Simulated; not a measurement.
# The hydrogen interstitial H_i (bond centre, by Br) in LiBr (Fm-3m) at charge +1

Wanted: the geometry of H_i (bond centre, by Br) at charge +1 in LiBr (Fm-3m), and the states that it brings. We take a cell of 250 host atoms with 1 H put in.

Main program and level: unnamed code; plane-wave PAW DFT, PBE; relaxation and single points of a defect supercell at fixed charge in a uniform background.

### Step 1. Starting point

The cell holds 251 atoms: 125 Li, 125 Br and 1 H. Cell: a = 19.477 Å, b = 19.477 Å, c = 19.477 Å, α = 60.0°, β = 60.0°, γ = 60.0°. It derives from LiBr (space group Fm-3m). Nearest the centre at fractional (0.450, 0.550, 0.550): H251 at 0.00 Å, Li137 at 1.38 Å, Br126 at 1.38 Å, Br128 at 3.08 Å, Br136 at 3.08 Å, Li185 at 3.08 Å, Li177 at 3.08 Å, Li127 at 3.08 Å. The cell carries charge +1.

The host's dielectric constants go in as inputs: 3.56 for the electrons alone, 12.63 with the ions, from a response run on this crystal (DFPT, PBEsol) at that run's own cell.

The cell's shortest repeat is 19.5 Å.

### Step 2. Relaxing the atoms, PBE

Each atom starts 0.05 Å or so off its site in a random direction: a symmetric start keeps its symmetry, and would miss off-centre moves and Jahn–Teller distortions. Forces are taken at the zone centre alone. The cell holds 1 electron fewer than the neutral one, with a uniform background that keeps it neutral on the whole.

File qp1.relax_smeared/input.yaml:

```yaml
crystal:
  lattice:
    - [0.0, 2.75444022, 2.75444022]
    - [2.75444022, 0.0, 2.75444022]
    - [2.75444022, 2.75444022, 0.0]
  atoms:
    - { symbol: Li, position: [0.0, 0.0, 0.0] }
    - { symbol: Br, position: [0.5, 0.5, 0.5] }
  supercell: [5, 5, 5]
  defects: [{ interstitial: { symbol: H, position: [0.45, 0.55, 0.55] } }]
total_charge: 1
basis:
  ecutwfc: 420
  xc_grid: 2
hamiltonian:
  xc: pbe
kpoints:
  mp_grid: { grid: [1, 1, 1] }
scf:
  occupations: { method: fermi_dirac, width: 0.01 }
  max_iter: 100
output:
  forces: true
  charged_corrections: { epsilon: 3.56, static_epsilon: 12.63 }
relax:
  f_tol: 0.01
  max_steps: 80
  random_displacement: { amplitude: 0.05, seed: 7 }
checkpoint:
  write: "../qp1.relax_smeared.run"
  compress: false
  write_wavefunctions: true
  write_every: 100000
```

The run is started by

```bash
$ dft run input.yaml --threads 4 --pin off --max-ram 15073MiB --backend cpu --events-out ev --progress --plain --runs-dir out
```

Numbers of over 12 decimals in the logs are rounded to 6 here.

The log of the run:

```text
[... repeated set-up lines and file paths are left out, and long positions are rounded to six places ...]
Engine: dft, aarch64-unknown-linux-gnu
Pseudopotentials: kind: paw
Pseudopotential: Li, paw, valence charge 3, recommended cutoff 420 eV (normal), Li.paw
Pseudopotential: Br, paw, valence charge 7, recommended cutoff 420 eV (normal), Br.paw
Pseudopotential: H, paw, valence charge 1, recommended cutoff 420 eV (normal), H.paw
Functional definition: PBE
  parameter kappa = 0.804
  parameter beta = 0.066725
  exchange = pbe_x(kappa = kappa, mu = beta*pi^2/3)
  correlation = pbe_c(beta = beta)
Crystal: 251 atoms, lattice volume = 5224.444 Å³
Basis set: ecut = 420 eV, 101987 PW (Γ), exchange–correlation on 270×270×270 points (8 copies of the dense FFT grid, shifted against one another)
Bands: 876, of which v1, the nominal top of the filled ones, is band 625 counted from 1 (624 counted from 0)
Symmetry: 1 space group operations
k-points: 1
Non-local potential: Li, projectors of the file, l = 0: 3, l = 1: 2, l = 2: 1
Non-local potential: Br, projectors of the file, l = 0: 2, l = 1: 2, l = 2: 2
Non-local potential: H, projectors of the file, l = 0: 2, l = 1: 1
PAW form: soft (Blöchl's): semilocal exchange-correlation on the pseudo side does not see the compensation charge
PAW one-centre angular grid: Li, 110 points (default); XC on 64 Gauss nodes
PAW one-centre angular grid: Br, 110 points (default); XC on 64 Gauss nodes
PAW one-centre angular grid: H, 110 points (default); XC on 64 Gauss nodes
Initial density: superposition of atomic densities (neutral atoms scaled as one to the charged cell's electrons: chi_scale 0, normalization atom), corrected by the library's trained network
Initial wavefunctions: pseudopotential atomic-orbital guess
Functional: x = pbe(κ = 0.804, μ = 0.219515), c = pbe(β = 0.066725)
SCF iter   1: F=—  HF=-373885.388624 eV  |F-HF|=—  |Δ(HF+E_count)|=         —  Δρ=1.31e-3  dr2=3.98e-1  ethr=1.77e-3  ⟨swp⟩=8.0  Hψ=4197  notcnv=0  defer=172
preconditioner: auto → Resta (q_TF=auto, 2.150 Å⁻¹)  ε∞=2.9  [insulator: Δε(μ)=3.028 eV  Ē_g=11.779 eV  σ=0.010 eV  W_gap=1.00  n_scr=892 (ndim 8)  ℏωp=16.2 eV  f_vac=0.000  D(μ)=0.00/eV (n_scr^D=0)  ε∞_Penn≈2.9]
SCF iter   2: F=—  HF=-373885.287787 eV  |F-HF|=—  |Δ(HF+E_count)|=   1.01e-1  Δρ=7.02e-4  dr2=8.38e-2  ethr=3.18e-5  ⟨swp⟩=5.0  Hψ=2026  notcnv=0  defer=245
SCF iter   3: F=—  HF=-373885.255862 eV  |F-HF|=—  |Δ(HF+E_count)|=   3.19e-2  Δρ=2.33e-4  dr2=5.67e-3  ethr=6.71e-6  ⟨swp⟩=4.0  Hψ=2023  notcnv=0  defer=246
SCF iter   4: F=—  HF=-373885.255032 eV  |F-HF|=—  |Δ(HF+E_count)|=   8.30e-4  Δρ=6.06e-5  dr2=2.81e-4  ethr=4.54e-7  ⟨swp⟩=4.0  Hψ=1641  notcnv=0  defer=246
SCF iter   5: F=—  HF=-373885.259821 eV  |F-HF|=—  |Δ(HF+E_count)|=   4.79e-3  Δρ=1.37e-5  dr2=1.62e-5  ethr=2.25e-8  ⟨swp⟩=3.0  Hψ=1465  notcnv=0  defer=246
SCF iter   6: F=-373885.259826 eV  HF=-373885.259826 eV  |F-HF|=7.31e-8  |Δ(HF+E_count)|=   5.33e-6  Δρ=3.46e-6  dr2=9.34e-7  ethr=2.00e-10  ⟨swp⟩=5.0  Hψ=2630  notcnv=0
SCF 1 converged in 6 iterations: F = -373885.259826 eV  dr2 = 9.34e-7
  greatest PAW one-centre occupation: 1.000 electrons in one spin orbital (limit 2), on the Li atom at site 80 (counted from 0), in its partial waves of l = 0
relax step   1: F+E_penalty+E_count = -373885.25982608 eV  Δ(F+E_penalty+E_count) = +0.000e0 eV  max|allowed force component| = 3.573e0 eV/Å  Δτ_max = 0.0000 Å  (6 SCF iters, dr2 threshold 2.50e-6 eV, accepted)
[... the SCF cycles and remarks between the steps are left out from here to the last step ...]
relax step   2: F+E_penalty+E_count = -373886.81595858 eV  Δ(F+E_penalty+E_count) = -1.556e0 eV  max|allowed force component| = 2.166e0 eV/Å  Δτ_max = 0.1940 Å  (5 SCF iters, dr2 threshold 1.00e-4 eV, accepted)
relax step   3: F+E_penalty+E_count = -373887.44894900 eV  Δ(F+E_penalty+E_count) = -6.330e-1 eV  max|allowed force component| = 1.322e0 eV/Å  Δτ_max = 0.2000 Å  (5 SCF iters, dr2 threshold 1.00e-4 eV, accepted)
relax step   4: F+E_penalty+E_count = -373887.74136936 eV  Δ(F+E_penalty+E_count) = -2.924e-1 eV  max|allowed force component| = 8.355e-1 eV/Å  Δτ_max = 0.1950 Å  (4 SCF iters, dr2 threshold 1.00e-4 eV, accepted)
relax step   5: F+E_penalty+E_count = -373887.87847507 eV  Δ(F+E_penalty+E_count) = -1.371e-1 eV  max|allowed force component| = 7.090e-1 eV/Å  Δτ_max = 0.1949 Å  (4 SCF iters, dr2 threshold 1.00e-4 eV, accepted)
relax step   6: F+E_penalty+E_count = -373887.95692567 eV  Δ(F+E_penalty+E_count) = -7.845e-2 eV  max|allowed force component| = 4.127e-1 eV/Å  Δτ_max = 0.1988 Å  (4 SCF iters, dr2 threshold 1.00e-4 eV, accepted)
relax step   7: F+E_penalty+E_count = -373888.01694374 eV  Δ(F+E_penalty+E_count) = -6.002e-2 eV  max|allowed force component| = 1.857e-1 eV/Å  Δτ_max = 0.1950 Å  (4 SCF iters, dr2 threshold 5.77e-5 eV, accepted)
relax step   8: F+E_penalty+E_count = -373888.08387110 eV  Δ(F+E_penalty+E_count) = -6.693e-2 eV  max|allowed force component| = 1.757e-1 eV/Å  Δτ_max = 0.2000 Å  (5 SCF iters, dr2 threshold 6.98e-6 eV, accepted)
relax step   9: F+E_penalty+E_count = -373888.13706659 eV  Δ(F+E_penalty+E_count) = -5.320e-2 eV  max|allowed force component| = 7.884e-2 eV/Å  Δτ_max = 0.1950 Å  (5 SCF iters, dr2 threshold 6.25e-6 eV, accepted)
relax step  10: F+E_penalty+E_count = -373888.16479180 eV  Δ(F+E_penalty+E_count) = -2.773e-2 eV  max|allowed force component| = 2.143e-2 eV/Å  Δτ_max = 0.1883 Å  (6 SCF iters, dr2 threshold 1.25e-6 eV, accepted)
relax step  11: F+E_penalty+E_count = -373888.16632853 eV  Δ(F+E_penalty+E_count) = -1.537e-3 eV  max|allowed force component| = 1.247e-2 eV/Å  Δτ_max = 0.0572 Å  (6 SCF iters, accepted)
relax step  12: F+E_penalty+E_count = -373888.16705508 eV  Δ(F+E_penalty+E_count) = -7.266e-4 eV  max|allowed force component| = 1.217e-2 eV/Å  Δτ_max = 0.0318 Å  (6 SCF iters, accepted)
SCF iter   1: F=—  HF=-373888.161984 eV  |F-HF|=—  |Δ(HF+E_count)|=         —  Δρ=7.59e-5  dr2=3.16e-4  ethr=2.39e-7  ⟨swp⟩=5.0  Hψ=2433  notcnv=0  defer=241
SCF iter   2: F=—  HF=-373888.162008 eV  |F-HF|=—  |Δ(HF+E_count)|=   2.40e-5  Δρ=3.99e-5  dr2=7.10e-5  ethr=2.53e-8  ⟨swp⟩=2.0  Hψ=1281  notcnv=0  defer=241
SCF iter   3: F=—  HF=-373888.167265 eV  |F-HF|=—  |Δ(HF+E_count)|=   5.26e-3  Δρ=6.86e-6  dr2=3.32e-6  ethr=5.68e-9  ⟨swp⟩=2.0  Hψ=1259  notcnv=0  defer=241
SCF iter   4: F=—  HF=-373888.167265 eV  |F-HF|=—  |Δ(HF+E_count)|=   4.00e-7  Δρ=1.62e-6  dr2=1.37e-7  ethr=2.65e-10  ⟨swp⟩=3.0  Hψ=1237  notcnv=0  defer=241
SCF iter   5: F=-373888.167265 eV  HF=-373888.167265 eV  |F-HF|=7.92e-9  |Δ(HF+E_count)|=   9.85e-8  Δρ=4.08e-7  dr2=8.18e-9  ethr=8.00e-12  ⟨swp⟩=4.0  Hψ=2335  notcnv=0
SCF 13 converged in 5 iterations: F = -373888.167265 eV  dr2 = 8.18e-9
relax step  13: F+E_penalty+E_count = -373888.16726502 eV  Δ(F+E_penalty+E_count) = -2.099e-4 eV  max|allowed force component| = 7.299e-3 eV/Å  Δτ_max = 0.0040 Å  (5 SCF iters, accepted)
NSCF: frozen V_eff on 1 k-points
the band table was solved once a step of the walk had ended and its energy, with any forces and stress, was formed, with the checks that follow a solve (3986 applications of the Hamiltonian). They found nothing against the state; [...]
SCF converged after 5 iterations
Free energy (F): -373888.167265 eV
Harris-Foulkes:  -373888.167265 eV  (|F-HF|=7.92e-9)
Internal energy: -373888.167265 eV  (E = F + TS)
E sigma→0 (E₀):  -373888.167265 eV
Fermi energy:    4.341030 eV
--- Per-component energies (eV) ---
  E_band       = -12809.936537
  E_kinetic    = 19452.649498
  E_local      = -39160.970429  (includes V_loc(G=0)·N_el)
  E_nonlocal   = 4637.559887
  E_hartree    = 10045.502778
  E_xc         = -34491.259710
  E_vxc        = -14787.078025  (∫ρ·V_xc dr)
  E_paw        = -283453.425705  (= ΣΔE_a)
  E_vpaw       = -3043.102188  (= ΣTr[D̂ρ^β])
  E_aug_tail   = -0.000450  (compensation charges beyond the density's cutoff)
  E_ewald      = -50918.223133
  E_smearing   = -0.000000  (= −TS)
  E_closure    = -0.000000  (closes the sum)
  E_deformation_potential = 10.527745  (in the stress; not in F)
  Σ components = -373888.167265   (vs F -373888.167265, Δ=0.00e0)
--- Forces (eV/Å), atoms counted from 1 ---
  atom   1  Li     0.00005998    -0.00023035     0.00007096
  atom   2  Br    -0.00011005     0.00015615    -0.00018878
  [... 83 atoms left out ...]
  atom  86  Br    -0.00022385     0.00037777    -0.00005541
  [... 39 atoms left out ...]
  atom 126  Br     0.00729955    -0.00016523     0.00681588
  atom 127  Li     0.00027874     0.00011695     0.00015126
  atom 128  Br     0.00021538     0.00004099    -0.00006843
  [... 6 atoms left out ...]
  atom 135  Li    -0.00004887    -0.00005205     0.00000436
  atom 136  Br    -0.00691122     0.00012515    -0.00714872
  atom 137  Li     0.00018380     0.00015877    -0.00016106
  [... 39 atoms left out ...]
  atom 177  Li     0.00025834     0.00012980     0.00019015
  [... 7 atoms left out ...]
  atom 185  Li    -0.00022675     0.00020229    -0.00014501
  [... 65 atoms left out ...]
  atom 251  H      0.00047080     0.00025386     0.00066101
  max |Σ_I F_I| component: 1.87e-4 eV/Å
--- Charged-cell corrections in eV (Makov–Payne, q = +1.000 e, ε = 12.630) ---
  F (periodic)     = -373888.167265  (uncorrected; the corrections below are reported, never added to it)
  E_corr1          = +0.094888  (monopole, q²α_M/2εL)
  F Makov-Payne    = -373888.072377  (F + E_corr1; no measured alignment; for a localised charge, not one spread in a band: unchecked)
  no potential alignment in this run, which stands beside a crystal: run the host's input off dft write-host-input, and read the two finished runs by dft place-levels (neither reads a slab, a wire or a sheet, whose cell leaves a vacuum)
--- Band table (eV) ---
  k-point 0: bands = ["-42.5327", "-42.5324", "-42.4637", "-42.4636", [... 868 left out ...] "10.7616", "10.7628", "10.7801", "10.7847"]
--- Relaxed structure (13 steps of the walk, 13 accepted, 0 SCFs on fresh bases) ---
  F+E_penalty+E_count = -373888.16726502 eV   max|allowed force component| = 7.299e-3 eV/Å
  atoms:
    - { symbol: Li, position: [-0.000129, -1.5650599997198126e-5, 0.000316] }
    - { symbol: Br, position: [0.099968, 0.099614, 0.100415] }
    [... 83 atoms left out ...]
    - { symbol: Br, position: [0.299074, 0.699345, 0.502077] }
    [... 39 atoms left out ...]
    - { symbol: Br, position: [0.499860, 0.511577, 0.500286] }
    - { symbol: Li, position: [0.390321, 0.391836, 0.609846] }
    - { symbol: Br, position: [0.498091, 0.500335, 0.701074] }
    [... 6 atoms left out ...]
    - { symbol: Li, position: [0.395163, 0.604814, 0.395607] }
    - { symbol: Br, position: [0.499851, 0.688033, 0.500285] }
    - { symbol: Li, position: [0.376936, 0.599852, 0.623273] }
    [... 39 atoms left out ...]
    - { symbol: Li, position: [0.604565, 0.395411, 0.605012] }
    [... 7 atoms left out ...]
    - { symbol: Li, position: [0.622816, 0.599883, 0.377355] }
    [... 65 atoms left out ...]
    - { symbol: H, position: [0.499847, 0.599740, 0.500282] }
```

The job ended after 26 min (4 threads of Arm Neoverse V2, shared host; peak memory 11 GiB).

Step by step:

| step | energy less that of the first step (eV) | largest force component (eV/Å) |
| --- | --- | --- |
| 1 | 0.0000 | 3.5728 |
| 2 | -1.5561 | 2.1657 |
| 3 | -2.1891 | 1.3219 |
| 4 | -2.4815 | 0.8355 |
| 5 | -2.6186 | 0.7090 |
| 6 | -2.6971 | 0.4127 |
| 7 | -2.7571 | 0.1857 |
| 8 | -2.8240 | 0.1757 |
| 9 | -2.8772 | 0.0788 |
| 10 | -2.9050 | 0.0214 |
| 11 | -2.9065 | 0.0125 |
| 12 | -2.9072 | 0.0122 |
| 13 | -2.9074 | 0.0073 |

The atoms that moved most (Å, from the sites as typed, ahead of the random displacement, the mean shift of all atoms taken out):

| atom | dx | dy | dz | length |
| --- | --- | --- | --- | --- |
| H251 | -0.002 | -0.001 | 1.370 | 1.370 |
| Li137 | 0.316 | 0.000 | -0.321 | 0.451 |
| Li185 | -0.315 | 0.000 | 0.311 | 0.443 |
| Li127 | 0.021 | 0.000 | -0.247 | 0.248 |
| Li147 | 0.241 | 0.000 | -0.026 | 0.243 |
| Li175 | -0.241 | 0.000 | 0.016 | 0.242 |
| Li195 | -0.021 | 0.000 | 0.236 | 0.236 |
| Br136 | -0.163 | -0.001 | -0.168 | 0.234 |

The largest force component ends at 0.0073 eV/Å, within the tolerance of 0.01 eV/Å. The energy fell by 2.91 eV, counted from the randomly displaced start.

Neighbours of H251 at the end:

| atom | distance (Å) |
| --- | --- |
| Br126 | 1.717 |
| Br136 | 1.720 |
| Li185 | 2.395 |
| Li137 | 2.395 |
| Br86 | 3.377 |
| Br134 | 3.377 |
| Br176 | 3.377 |
| Br128 | 3.377 |

Among the atoms that came to bonding distance: Br136–H251 1.72 Å (from 3.08).

(Continued in part 2 of 2.)

[Logs are printed without paths, hosts, clocks, repeated set-up lines and the standing remarks that a program may print on its own settings, such as how far it seeks lower states.]

[Hosts, paths, dates, database ids (printed as entryN), source tags and the programs' standing remarks are cut or masked in the printed files.]

[A defect's name tells the site on which it was built; relaxed atoms can leave that site.]

[For some hosts the program warned that the k-mesh of the response run may be too coarse for force constants and the static dielectric constant; such warnings are not shown here.]
